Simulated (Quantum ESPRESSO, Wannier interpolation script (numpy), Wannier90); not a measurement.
# W: Hall response at cheaper and tighter settings, part 2 of 2

Aim: repeat the whole chain for W with tighter settings, and see what each step buys.

Quantum ESPRESSO and Wannier90; PBE, plane waves, spinors with spin–orbit coupling; Wannier interpolation.

So far. Step 9 (Sums over the zone): The model follows the run's bands within 1.5 eV of the Fermi energy to 16 meV r.m.s. and 61 meV at worst, inside the 50 and 400 meV that were set as limits. Step 9 (Sums over the zone): On the meshes from coarse to fine the spin Hall component z:xy at 300 K reads -810, -811 and -811 (hbar/e) S/cm. The last step changes it by under 1 %, so at the Fermi energy the sum has settled for this model.

### Step 10. Self-consistent run, Quantum ESPRESSO

Level of this step: PBE plane-wave DFT on spinors with spin-orbit coupling, PseudoDojo norm-conserving fully relativistic potentials (Quantum ESPRESSO).

The chain is run anew with the cutoff, the self-consistent mesh, the Wannier mesh and the top of the frozen window raised together, so their effects aren't told apart.

File scf.in:

```
&control
  calculation = 'scf', prefix = 'w', outdir = './tmp', pseudo_dir = './pseudo'
/
&system
  ibrav = 0, nat = 1, ntyp = 1
  ecutwfc = 74
  occupations = 'smearing', smearing = 'fd', degauss = 0.003675
  nbnd = 29
  noncolin = .true., lspinorb = .true.
/
&electrons
  conv_thr = 1e-09, mixing_beta = 0.4, mixing_mode = 'plain', electron_maxstep = 100
/
CELL_PARAMETERS angstrom
 -1.58234500 1.58234500 1.58234500
 1.58234500 -1.58234500 1.58234500
 1.58234500 1.58234500 -1.58234500
ATOMIC_SPECIES
 W 1.0 W.upf
ATOMIC_POSITIONS crystal
 W 0.00000000 0.00000000 0.00000000
K_POINTS automatic
 12 12 12 0 0 0
```

Command:

```
$ OMP_NUM_THREADS=1 mpirun -n 8 pw.x -nk 8 -in scf.in > scf.out
```

Output:

```text
[excerpt: banner, timings and solver notes left out]
[banner, memory and clock lines left out]
     bravais-lattice index     =            0
     lattice parameter (alat)  =       5.1792  a.u.
     unit-cell volume          =     106.9449 (a.u.)^3
     number of atoms/cell      =            1
     number of atomic types    =            1
     number of electrons       =        14.00
     number of Kohn-Sham states=           29
[...]
The total energy is F=E-TS. E is the sum of the following terms:
     one-electron contribution =     -15.52612667 Ry
     hartree contribution      =      16.05890032 Ry
     xc contribution           =     -33.26357987 Ry
     ewald contribution        =    -119.27129788 Ry
     convergence has been achieved in   7 iterations
     XML data file, charge density, pseudopotentials, collected wavefunctions
                                        0.00s GPU  (     324 calls)
                                        0.00s GPU  (     324 calls)
[key lines of the parts left out:]
!    total energy              =    -152.00236076 Ry
the Fermi energy is    22.4764 ev
```

Run time: 10 s. Hardware: 8 MPI ranks of Arm Neoverse V1, shared host; 83 s of CPU time.

Numbers from this step:

```
Fermi energy : 22.48 eV
```

The run, held to time reversal, converged; its Fermi energy lies at 22.48 eV on this program's zero.

Against the run before, the free energy moves by 3.3 meV an atom.

### Step 11. Wannier90

Wannier90 is run for this member, with no localisation steps.

File w.win:

```
num_wann = 18
num_bands = 38
exclude_bands = 1-8
dis_win_max = 64.27
dis_froz_max = 26.48
dis_num_iter = 100
dis_conv_tol = 1e-7
dis_mix_ratio = 0.8
num_iter = 0
conv_tol = 1e-6
conv_window = 4
num_print_cycles = 50
guiding_centres = true
spinors = true
spn_formatted = true
write_u_matrices = true
begin projections
f=0.000000,0.000000,0.000000:s;p;d
end projections
begin unit_cell_cart
ang
 -1.58234500 1.58234500 1.58234500
 1.58234500 -1.58234500 1.58234500
 1.58234500 1.58234500 -1.58234500
end unit_cell_cart
begin atoms_frac
W 0.00000000 0.00000000 0.00000000
end atoms_frac
mp_grid = 8 8 8
begin kpoints
 0.0000000000 0.0000000000 0.0000000000
 0.0000000000 0.0000000000 0.1250000000
 0.0000000000 0.0000000000 0.2500000000
 ... (the rest of the uniform mesh)
end kpoints
```

Command:

```
$ OMP_NUM_THREADS=1 mpirun -n 8 wannier90.x w > wannier90.out
```

Output:

```text
[excerpt: banners, tables of k-points and intermediate centres left out]
                                    SYSTEM
                                    ------
                              Lattice Vectors (Ang)
                    a_1    -1.582345   1.582345   1.582345
                    a_2     1.582345  -1.582345   1.582345
                    a_3     1.582345   1.582345  -1.582345
                   Unit Cell Volume:      15.84760  (Ang^3)
                        Reciprocal-Space Vectors (Ang^-1)
                    b_1     0.000000   1.985403   1.985403
[...]
 All done: wannier90 exiting
```

Numbers from this step:

| Property | Result |
| --- | --- |
| gauge-invariant spread | 17.31 Å² |
| diagonal spread | 0.002588 Å² |
| off-diagonal spread | 12.42 Å² |
| total spread | 29.74 Å² |

Interpolated by postw90 (geninterp) along a path through the zone, the model misses the run's bands near the Fermi energy by 5.2 meV r.m.s. (18 meV at most).

### Step 12. Berry-phase sums

The same sums are made on Wannier90's model.

File berry.in:

```
seed = w
model = wannier90
reduce_mesh = true
fermi_energy = 22.47637
temperature = 300
threads = 8
electrons = 6
meshes = 40 40 40  96 96 96  144 144 144
outer_window = 12.73 64.27
frozen_window = 12.73 26.48
broadening = 0.2
```

Command:

```
$ python berry.py berry.in
```

Output:

```text
Wannier interpolation of Berry-phase quantities

 bands 38, functions 18, k-points 512 (8 8 8), neighbours 12
 states in the outer window: 30 to 36; frozen: 4 to 12
 subspace: Omega_I = 17.3110 A^2 [...]; least singular value of the projections 4.19e-02; [...]; share on the trial orbitals 0.9708
 total spread 29.7362 A^2
   n      centre (A)                     spread (A^2)
   1    0.0000    0.0000    0.0000     2.2233
   2    0.0000    0.0000    0.0000     2.2233
   3    0.0000    0.0000    0.0000     2.3851
   4    0.0000    0.0000    0.0000     2.3851
   5    0.0000    0.0000    0.0000     2.3851
   6    0.0000    0.0000    0.0000     2.3851
[...]
sums are averaged over 96 operations of the point group (48 with time reversal)
 Fermi level of the model for 6 electrons at 300 K: 22.5842 eV (+108 meV from the typed one)
 model ready after 7 s

 anomalous Hall conductivity at the Fermi level (S/cm)
   mesh            T = 0: yz          zx          xy    |  T: yz          zx          xy       seconds   points summed
   40   40   40          0.0         0.0         0.0  |         0.0         0.0         0.0       5.1     64000
   96   96   96          0.0         0.0         0.0  |         0.0         0.0         0.0       3.0     36864
  144  144  144          0.0         0.0         0.0  |         0.0         0.0         0.0       7.8     99840
 mesh 40 40 40: spin Hall z:xy x:yz y:zx    -817.8    -817.8    -817.8; orbital    4823.7    4823.7    4823.7; Nernst   0.000   0.000   0.000
 mesh 96 96 96: spin Hall z:xy x:yz y:zx    -820.9    -820.9    -820.9; orbital    4821.1    4821.1    4821.1; Nernst   0.000   0.000   0.000
 mesh 144 144 144: spin Hall z:xy x:yz y:zx    -820.2    -820.2    -820.2; orbital    4822.0    4822.0    4822.0; Nernst   0.000   0.000   0.000
 largest part removed by the averaging on the shifted mesh 40 40 40 (noise of model and mesh): ahc 0, shc 2, ohc 24

 at the Fermi level, T = 300 K: states below 6.000, density of states 0.380 /eV a cell
[...]
plasma energies xx yy zz (eV):    6.964    6.964    6.964
[...]
spin Hall conductivity ((hbar/e) S/cm); rows current, columns field
   x         0.0        0.0        0.0
             0.0        0.0     -820.2
             0.0      820.2        0.0
   y         0.0        0.0      820.2
             0.0        0.0        0.0
          -820.2        0.0        0.0
   z         0.0     -820.2        0.0
           820.2        0.0        0.0
             0.0        0.0        0.0
 orbital (atom-centred) Hall conductivity ((hbar/e) S/cm); rows current, columns field
   x         0.0        0.0        0.0
             0.0        0.0     4822.0
             0.0    -4822.0        0.0
   y         0.0        0.0    -4822.0
             0.0        0.0        0.0
          4822.0        0.0        0.0
   z         0.0     4822.0        0.0
         -4822.0        0.0        0.0
             0.0        0.0        0.0
[...]
done after 23 s
```

It took 23 s on 8 threads; peak memory 0.71 GiB; 2.3 min of CPU time.

Counting electrons on the dense mesh moves the Fermi energy by +108 meV from the typed one; the mesh and smearing of the self-consistent run and the miss of the model all enter. All sums of the script use the moved value.

The model follows the run's bands within 1.5 eV of the Fermi energy to 5.2 meV r.m.s. and 18 meV at worst, inside the 50 and 400 meV that were set as limits.

On the meshes from coarse to fine the spin Hall component z:xy at 300 K reads -818, -821 and -820 (hbar/e) S/cm. The last step changes it by under 1 %, so at the Fermi energy the sum has settled for this model.

### Step 13. Side by side

```
                                   run  spin Hall conductivity ((hbar/e) S/cm)  miss along the path near the Fermi energy, r.m.s. (eV)
    857.2 eV, SCF 9×9×9, Wannier 6×6×6                                    -811                                                  0.0158
1006.8 eV, SCF 12×12×12, Wannier 8×8×8                                    -820                                                  0.0052
```

The runs together, line z:xy. Table of spin Hall conductivity, z:xy by shift of the Fermi energy, zero at the neutral filling; values in (hbar/e) S/cm:

```
shift of the Fermi energy (eV)  857.2 eV, SCF 9×9×9, Wannier 6×6×6  1006.8 eV, SCF 12×12×12, Wannier 8×8×8
                         -1.50                                -569                                    -576
                         -1.40                                -724                                    -718
                         -1.30                                -824                                    -819
                         -1.20                                -910                                    -905
                         -1.10                                -979                                    -974
                         -1.00                               -1040                                   -1036
                         -0.90                               -1088                                   -1084
                         -0.80                               -1098                                   -1091
                         -0.65                               -1052                                   -1047
                         -0.55                               -1016                                   -1015
                         -0.45                                -982                                    -984
                         -0.35                                -944                                    -949
                         -0.25                                -907                                    -914
                         -0.15                                -868                                    -877
                         -0.05                                -830                                    -839
                          0.00                                -811                                    -820
                          0.05                                -793                                    -802
                          0.15                                -758                                    -759
                          0.25                                -710                                    -703
                          0.35                                -650                                    -635
                          0.45                                -591                                    -574
                          0.55                                -541                                    -523
                          0.65                                -498                                    -478
                          0.80                                -444                                    -423
                          0.90                                -414                                    -394
                          1.00                                -390                                    -368
                          1.10                                -368                                    -347
                          1.20                                -350                                    -327
                          1.30                                -333                                    -309
                          1.40                                -316                                    -292
                          1.50                                -296                                    -270
```

### Step 14. What came out

```yaml
spin_hall_conductivity_z_xy_857p2_ev_scf_9x9x9_wannier_6x6x6: -811 (hbar/e) S/cm
spin_hall_conductivity_z_xy_1006p8_ev_scf_12x12x12_wannier_8x8x8: -820 (hbar/e) S/cm
```

**Reading.** Runs whose values don't stand are left out. From the first to the last of the runs compared the spin Hall conductivity goes from -811 to -820 (hbar/e) S/cm; the last two runs agree within 2 %. Only the intrinsic part is computed; wherever there are carriers, scattering adds side-jump and skew parts of either sign.

[Logs and program files are shortened in this print: banners, set-up blocks, solver, clock and traceback lines can be left out without a mark of their own.]

[Logs are printed without paths, hosts, clocks, repeated set-up lines and the standing remarks that a program may print on its own settings, such as how far it seeks lower states.]

[Hosts, paths, dates, database ids (printed as entryN), source tags and the programs' standing remarks are cut or masked in the printed files.]

[Where a cell is said to come from a database of computed structures, the database is the Materials Project.]

[Lattice constants of own cells that a recipe calls measured were typed without a cited source.]

[This study's Quantum ESPRESSO runs used version 7.5.]
